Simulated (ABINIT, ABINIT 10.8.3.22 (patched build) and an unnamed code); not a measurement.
# AlN (P6_3mc): one GW calculation in two programs

Wanted: a cross-check of GW on AlN (P6_3mc) between programs and kinds of potentials.

Method: LDA and many-body steps on it, plane waves, in ABINIT 10.8.3.22 (patched build) and the unnamed code.

The database entry behind the starting cell differs from later determinations by our own check (inner coordinate u about 0.002 short), so it need not match the best structure at ambient conditions.

### 1. Starting point

Symmetry: P6_3mc, No. 186, hexagonal system. Conventional cell: a = 3.113 Å, b = 3.113 Å, c = 4.981 Å, α = 90.00°, β = 90.00°, γ = 120.00°. Nearest to Al lie 4 N at 1.89 Å. Nearest to N lie 4 Al at 1.89 Å. Farther neighbours and most contacts between anions are not listed.

Structure file:

```cif
data_structure
_symmetry_space_group_name_H-M 'P 1'
_symmetry_Int_Tables_number 1
_cell_length_a 3.1130
_cell_length_b 3.1130
_cell_length_c 4.9810
_cell_angle_alpha 90.000
_cell_angle_beta 90.000
_cell_angle_gamma 120.000
_cell_volume 41.80
loop_
_atom_site_label
_atom_site_type_symbol
_atom_site_fract_x
_atom_site_fract_y
_atom_site_fract_z
_atom_site_occupancy
Al1 Al 0.33333 0.66667 0.00000 1
Al2 Al 0.66667 0.33333 0.50000 1
N3 N 0.33333 0.66667 0.38000 1
N4 N 0.66667 0.33333 0.88000 1
```

The cell and positions come from the Crystallography Open Database and are kept as given unless a step says otherwise.

### 2. Empty states on the mesh, 3×3×2 mesh, 144 bands

This step: ABINIT 10.8.3.22 (patched build); DFT, LDA, plane waves, norm-conserving pseudopotentials.

The sums over transitions need many empty states on a uniform mesh; this step solves for them.

Contents of run.abi:

```
acell 3*1.0 Angstrom
rprim 
  3.113000000011 -0.000000000003 0.000000000000
  -1.556500000003 2.695937081992 0.000000000000
  0.000000000000 0.000000000000 4.981000000000
ntypat 2
znucl 13 7
natom 4
typat 1 1 2 2
xred 
  0.333333333333 0.666666666667 0.000000000000
  0.666666666667 0.333333333333 0.500000000000
  0.333333333333 0.666666666667 0.380000000000
  0.666666666667 0.333333333333 0.880000000000
pp_dirpath "pseudos"
pseudos "Al.upf, N.upf"
ecut 36
ngkpt 3 3 2
nshiftk 1
shiftk 0 0 0
kptopt 1
chksymbreak 0
iscf -2
irdden 1
istwfk *1
nband 144
nbdbuf 12
tolwfr 1e-09
nstep 60
prtvol 0
indata_prefix "in"
outdata_prefix "out"
tmpdata_prefix "tmp"
```

Command:

```bash
$ abinit run.abi > log
```

Numbers of over 12 decimals in the logs are rounded to 6 here.

Log:

```text
.Version 10.8.3.22 of ABINIT. v10.8.2 released Aug 2026.

 Symmetries : space group P6_3 m c (#186); Bravais hP (primitive hexag.)
[... echo of the input left out ...]
== DATASET  1 ==================================================================
-   mpi_nproc: 1, omp_nthreads: -1 (-1 if OMP is not activated)

--- !DatasetInfo
iteration_state: {dtset: 1, }
dimensions: {natom: 4, nkpt: 6, mband: 144, nsppol: 1, nspinor: 1, nspden: 1, mpw: 2934, }
cutoff_energies: {ecut:  36.0, pawecutdg:  -1.0, }
[...]
4.04115    4.05507    4.07066    4.07066    4.18779    4.18779    4.21880    4.24943
   4.31002    4.31803    4.31803    4.52845    4.52885    4.53282    4.61939    4.63761
 prteigrs : prtvol=0 or 1, do not print more k-points.

== END DATASET(S) ==============================================================
================================================================================

 -outvars: echo values of variables after computation  --------
            nband         144
             nkpt           6
          spgroup         186
 [... the other variables as echoed above ...]

 Calculation completed.
```

Run time: 62 s. Hardware: 1 MPI rank of Arm Neoverse V2, shared host; peak memory 0.1 GiB.

This step gave:

| Quantity | Value |
| --- | --- |
| gap | 4.255 eV |
| k of the valence top | 0, 0, 0 |
| k of the conduction bottom | 0, 0, 0 |
| least direct gap | 4.255 eV |
| k points computed | 6 |
| lowest point of the top converged band, above the valence top | 105.1091 eV |

On this mesh the gap is 4.255 eV.

The density comes from a self-consistent run that is not shown.

### 3. Screening, 3×3×2 mesh, 58 bands, screening to 141.5 eV

The RPA dielectric matrix is built and inverted for each q.

This step: RPA screening on LDA, plane waves, norm-conserving pseudopotentials.

run.abi: that of step 2 with these lines changed.

```diff
@@ -22,10 +22,11 @@
 chksymbreak 0
-iscf -2
-irdden 1
 istwfk *1
-nband 144
-nbdbuf 12
-tolwfr 1e-09
-nstep 60
-prtvol 0
+occopt 1
+irdwfk 1
+optdriver 3
+nband 58
+ecuteps 5.2
+inclvkb 2
+awtr 1
+symchi 1
 indata_prefix "in"
```

Command:

```bash
$ abinit run.abi > log
```

Log:

```text
.Version 10.8.3.22 of ABINIT. v10.8.2 released Aug 2026.

 Symmetries : space group P6_3 m c (#186); Bravais hP (primitive hexag.)
[... echo of the input left out ...]
== DATASET  1 ==================================================================
-   mpi_nproc: 1, omp_nthreads: -1 (-1 if OMP is not activated)

--- !DatasetInfo
iteration_state: {dtset: 1, }
dimensions: {natom: 4, nkpt: 6, mband: 58, nsppol: 1, nspinor: 1, nspden: 1, mpw: 2934, }
cutoff_energies: {ecut:  36.0, pawecutdg:  -1.0, }
electrons: {nelect:   1.60000000E+01, charge:   0.00000000E+00, occopt:   1.00000000E+00, tsmear:   1.00000000E-02, }

 SCREENING: Calculation of the susceptibility and dielectric matrices

 Based on a program developped by R.W. Godby, V. Olevano, G. Onida, and L. Reining.
 Incorporated in ABINIT by V. Olevano, G.-M. Rignanese, and M. Torrent.
.Using double precision arithmetic ; gwpc =  8

[... cell and pseudopotentials left out ...]
--------------------------------------------------------------------------------

 ==== K-mesh for the wavefunctions ====
 Number of points in the irreducible wedge :     6
[... list of points left out ...]
 Together with 12 symmetry operations and time-reversal symmetry
 yields    18 points in the full Brillouin Zone.

 ==== Q-mesh for the screening function ====
 Number of points in the irreducible wedge :     6
[... list of points left out ...]
 Together with 12 symmetry operations and time-reversal symmetry
 yields    18 points in the full Brillouin Zone.

 setmesh: FFT mesh size selected  =    20x   20x   36
          total number of points  =        14400

 vcoul_init : cutoff-mode = AUXILIARY_FUNCTION
 q-points for optical limit:   1
     1)      0.000010    0.000020    0.000030

- screening: taking advantage of time-reversal symmetry
- Maximum band index for partially occupied states nbvw = 8
- Remaining bands to be divided among processors   nbcw = 50
- Number of bands treated by each node ~50

 Number of electrons calculated from density =   16.0000; Expected =   16.0000
 average of density, n =  0.056718
 r_s =    1.6146
 omega_plasma =   22.9728 [eV]

 calculating chi0 at frequencies [eV] :
  1    0.000000E+00    0.000000E+00
  2    0.000000E+00    2.297283E+01

--------------------------------------------------------------------------------
  q-point number  1        q = ( 0.000000, 0.000000, 0.000000) [r.l.u.]
--------------------------------------------------------------------------------
[... chi0 elements left out ...]
 For q-point:  0.000010 0.000020 0.000030
  dielectric constant =   5.0476
  dielectric constant without local fields =   5.5210

  Average fulfillment of the sum rule on Im[epsilon] for q-point    1 :     64.61  [%]
[... wings left out ...]
  q-point number  2        q = ( 0.333333, 0.000000, 0.000000) [r.l.u.]
--------------------------------------------------------------------------------
[... chi0 elements left out ...]
  Average fulfillment of the sum rule on Im[epsilon] for q-point    2 :     72.34  [%]

 [... 4 further q-points ...]
```

Elapsed: 8.5 s, on 1 MPI rank; peak memory 0.15 GiB.

This step gave:

- ε∞ with local fields, on this mesh, along the program's q direction: 5.048
- the same without local fields: 5.521
- plasma frequency: 22.97 eV
- plane waves in the screening matrix: 147

Local fields lower ε∞ by 9 %. On a Γ-centred mesh this coarse the value itself is usually too large, while a short band sum pulls it down.

### 4. ABINIT, norm-conserving, Godby-Needs plasmon pole

The self-energy is evaluated for the states that the input lists, and the levels follow from it, in one-shot runs by the linearised quasiparticle equation.

This step: G0W0 on LDA, plane waves, norm-conserving pseudopotentials.

run.abi: that of step 3 with these lines changed.

```diff
@@ -25,8 +25,15 @@
 irdwfk 1
-optdriver 3
+optdriver 4
 nband 58
+gwcalctyp 0
+ecutsigx 36
+symsigma 1
+nkptgw 1
+kptgw 
+  0.0000000000 0.0000000000 0.0000000000
+bdgw 
+  6 10
 ecuteps 5.2
-inclvkb 2
-awtr 1
-symchi 1
+irdscr 1
+ppmodel 1
 indata_prefix "in"
```

Command:

```bash
$ abinit run.abi > log
```

Log:

```text
.Version 10.8.3.22 of ABINIT. v10.8.2 released Aug 2026.

 Symmetries : space group P6_3 m c (#186); Bravais hP (primitive hexag.)
[... echo of the input left out ...]
== DATASET  1 ==================================================================
-   mpi_nproc: 1, omp_nthreads: -1 (-1 if OMP is not activated)

--- !DatasetInfo
iteration_state: {dtset: 1, }
dimensions: {natom: 4, nkpt: 6, mband: 58, nsppol: 1, nspinor: 1, nspden: 1, mpw: 2934, }
cutoff_energies: {ecut:  36.0, pawecutdg:  -1.0, }
electrons: {nelect:   1.60000000E+01, charge:   0.00000000E+00, occopt:   1.00000000E+00, tsmear:   1.00000000E-02, }

 SIGMA: Calculation of the GW corrections

 Based on a program developped by R.W. Godby, V. Olevano, G. Onida, and L. Reining.
 Incorporated in ABINIT by V. Olevano, G.-M. Rignanese, and M. Torrent.
.Using double precision arithmetic ; gwpc =  8

[... cell and pseudopotentials left out ...]
--------------------------------------------------------------------------------

 ==== K-mesh for the wavefunctions ====
 Number of points in the irreducible wedge :     6
[... list of points left out ...]
 Together with 12 symmetry operations and time-reversal symmetry
 yields    18 points in the full Brillouin Zone.

 ==== Q-mesh for screening function ====
 Number of points in the irreducible wedge :     6
[... list of points left out ...]
 Together with 12 symmetry operations and time-reversal symmetry
 yields    18 points in the full Brillouin Zone.

 vcoul_init : cutoff-mode = AUXILIARY_FUNCTION
 q-points for optical limit:   1
     1)      0.000010    0.000020    0.000030
 setmesh: FFT mesh size selected  =    27x   27x   54
          total number of points  =        39366

 Number of electrons calculated from density =   16.0000; Expected =   16.0000
 average of density, n =  0.056718
 r_s =    1.6146
 omega_plasma =   22.9728 [eV]

 === KS Band Gaps ===
  >>>> For spin  1
   Minimum direct gap =   4.2550 [eV], located at k-point      :   0.0000  0.0000  0.0000
   Fundamental gap    =   4.2550 [eV], Top of valence bands at :   0.0000  0.0000  0.0000
                                       Bottom of conduction at :   0.0000  0.0000  0.0000
 SIGMA fundamental parameters:
 PLASMON POLE MODEL  1
 number of plane-waves for SigmaX                 2863
 number of plane-waves for SigmaC and W            147
 number of plane-waves for wavefunctions          2863
 number of bands                                    58
 number of independent spin polarizations            1
 number of spinorial components                      1
 number of k-points in IBZ                           6
 number of q-points in IBZ                           6
 number of symmetry operations                      12
 number of k-points in BZ                           18
 number of q-points in BZ                           18
 number of frequencies for dSigma/dE                 9
 frequency step for dSigma/dE [eV]                0.25
 number of omega for Sigma on real axis              0
 max omega for Sigma on real axis  [eV]           0.00
 zcut for avoiding poles [eV]                     0.10

 EPSILON^-1 parameters (SCR file):
 dimension of the eps^-1 matrix on file            147
 dimension of the eps^-1 matrix used               147
 number of plane-waves for wavefunctions          2863
 number of bands                                    58
 number of q-points in IBZ                           6
 number of frequencies                               2
 number of real frequencies                          1
 number of imag frequencies                          1

 matrix elements of self-energy operator (all in [eV])

 Perturbative Calculation

--- !SelfEnergy_ee
iteration_state: {dtset: 1, }
kpoint     : [   0.000,    0.000,    0.000, ]
spin       : 1
KS_gap     :    4.255
QP_gap     :    5.594
Delta_QP_KS:    1.339
data: !SigmaeeData |
     Band     E0 <VxcDFT>   SigX SigC(E0)      Z dSigC/dE  Sig(E)    E-E0       E
        6   5.481 -16.826 -20.889   3.626   0.791  -0.264 -17.172  -0.346   5.135
        7   5.481 -16.826 -20.889   3.626   0.791  -0.264 -17.172  -0.346   5.135
        8   5.659 -16.916 -20.711   3.452   0.793  -0.261 -17.188  -0.272   5.387
        9   9.914 -12.734  -7.790  -3.639   0.818  -0.223 -11.667   1.067  10.981
       10  12.222 -11.070  -5.601  -4.100   0.827  -0.210  -9.939   1.131  13.353

== END DATASET(S) ==============================================================
================================================================================

 -outvars: echo values of variables after computation  --------
           etotal      0.0000000000E+00
            nband          58
             nkpt           6
          spgroup         186
 [... the other variables as echoed above ...]

 Calculation completed.
```

Run time: 3.3 s. Hardware: 1 MPI rank; peak memory 0.16 GiB.

This step gave:

| Quantity | Value |
| --- | --- |
| G0W0 gap on the points computed | 5.594 eV |
| starting gap on the mesh | 4.255 eV |
| k of the valence top | 0, 0, 0 |
| k of the conduction bottom | 0, 0, 0 |
| Z at the valence top | 0.793 |
| Z at the conduction bottom | 0.818 |
| least direct G0W0 gap on the computed points | 5.594 eV |

The gap on the mesh goes from 4.26 eV to 5.59 eV, a correction of +1.34 eV.

### 5. Screening, 3×3×2 mesh, 58 bands, screening to 141.5 eV

This step: RPA screening on LDA, plane waves, norm-conserving pseudopotentials.

run.abi: that of step 4 with these lines changed.

```diff
@@ -25,15 +25,14 @@
 irdwfk 1
-optdriver 4
+optdriver 3
 nband 58
-gwcalctyp 0
-ecutsigx 36
-symsigma 1
-nkptgw 1
-kptgw 
-  0.0000000000 0.0000000000 0.0000000000
-bdgw 
-  6 10
 ecuteps 5.2
-irdscr 1
-ppmodel 1
+inclvkb 2
+awtr 1
+symchi 1
+gwcalctyp 2
+nfreqre 16
+freqremax 40 eV
+nfreqim 8
+spmeth 1
+nomegasf 120
 indata_prefix "in"
```

Command:

```bash
$ abinit run.abi > log
```

Log:

```text
.Version 10.8.3.22 of ABINIT. v10.8.2 released Aug 2026.

 Symmetries : space group P6_3 m c (#186); Bravais hP (primitive hexag.)
[... echo of the input left out ...]
== DATASET  1 ==================================================================
-   mpi_nproc: 1, omp_nthreads: -1 (-1 if OMP is not activated)

--- !DatasetInfo
iteration_state: {dtset: 1, }
dimensions: {natom: 4, nkpt: 6, mband: 58, nsppol: 1, nspinor: 1, nspden: 1, mpw: 2934, }
cutoff_energies: {ecut:  36.0, pawecutdg:  -1.0, }
electrons: {nelect:   1.60000000E+01, charge:   0.00000000E+00, occopt:   1.00000000E+00, tsmear:   1.00000000E-02, }

 SCREENING: Calculation of the susceptibility and dielectric matrices

 Based on a program developped by R.W. Godby, V. Olevano, G. Onida, and L. Reining.
 Incorporated in ABINIT by V. Olevano, G.-M. Rignanese, and M. Torrent.
.Using double precision arithmetic ; gwpc =  8

[... cell and pseudopotentials left out ...]
--------------------------------------------------------------------------------

 ==== K-mesh for the wavefunctions ====
 Number of points in the irreducible wedge :     6
[... list of points left out ...]
 Together with 12 symmetry operations and time-reversal symmetry
 yields    18 points in the full Brillouin Zone.

 ==== Q-mesh for the screening function ====
 Number of points in the irreducible wedge :     6
[... list of points left out ...]
 Together with 12 symmetry operations and time-reversal symmetry
 yields    18 points in the full Brillouin Zone.

 setmesh: FFT mesh size selected  =    20x   20x   36
          total number of points  =        14400

 vcoul_init : cutoff-mode = AUXILIARY_FUNCTION
 q-points for optical limit:   1
     1)      0.000010    0.000020    0.000030

- screening: taking advantage of time-reversal symmetry
- Maximum band index for partially occupied states nbvw = 8
- Remaining bands to be divided among processors   nbcw = 50
- Number of bands treated by each node ~50

 Number of electrons calculated from density =   16.0000; Expected =   16.0000
 average of density, n =  0.056718
 r_s =    1.6146
 omega_plasma =   22.9728 [eV]

 calculating chi0 at frequencies [eV] :
  1    0.000000E+00    0.000000E+00
  2    2.666667E+00    0.000000E+00
  3    5.333333E+00    0.000000E+00
[...]
23    0.000000E+00    5.850781E+01
 24    0.000000E+00    8.237963E+01

--------------------------------------------------------------------------------
  q-point number  1        q = ( 0.000000, 0.000000, 0.000000) [r.l.u.]
--------------------------------------------------------------------------------
[... chi0 elements left out ...]
  [... further frequencies ...]

 No. of calculated frequencies >  15, stop printing
 For q-point:  0.000010 0.000020 0.000030
  dielectric constant =   5.0557
  dielectric constant without local fields =   5.5303

  Average fulfillment of the sum rule on Im[epsilon] for q-point    1 :     64.61  [%]
[... wings left out ...]
  q-point number  2        q = ( 0.333333, 0.000000, 0.000000) [r.l.u.]
--------------------------------------------------------------------------------
[... chi0 elements left out ...]
  [... further frequencies ...]

 No. of calculated frequencies >  15, stop printing
  Average fulfillment of the sum rule on Im[epsilon] for q-point    2 :     72.34  [%]

 [... 4 further q-points ...]
```

Elapsed: 10 s, on 1 MPI rank; peak memory 0.2 GiB.

This step gave:

- ε∞ with local fields, on this mesh, along the program's q direction: 5.056
- the same without local fields: 5.530
- plasma frequency: 22.97 eV
- plane waves in the screening matrix: 147

[end of part 1 of 2]

[Paths, hosts, dates, memory and timing lines, banners, echoed tables and standing remarks are left out of the program output.]

[Logs are printed without paths, hosts, clocks, repeated set-up lines and the standing remarks that a program may print on its own settings, such as how far it seeks lower states.]

[Runs of the session that timed out or met a known fault of the program may be left out.]

[Hosts, paths, dates, database ids (printed as entryN), source tags and the programs' standing remarks are cut or masked in the printed files.]

[G0W0 gaps are taken among the corrected bands and points alone; a level outside them can change the order at an edge.]

[Where the unnamed code stands beside ABINIT at settings called matched, ABINIT's density can come from a denser mesh and the files from another edition; pairs whose starting gaps differed by over 0.03 eV were left out, so agreement reads better than it is.]
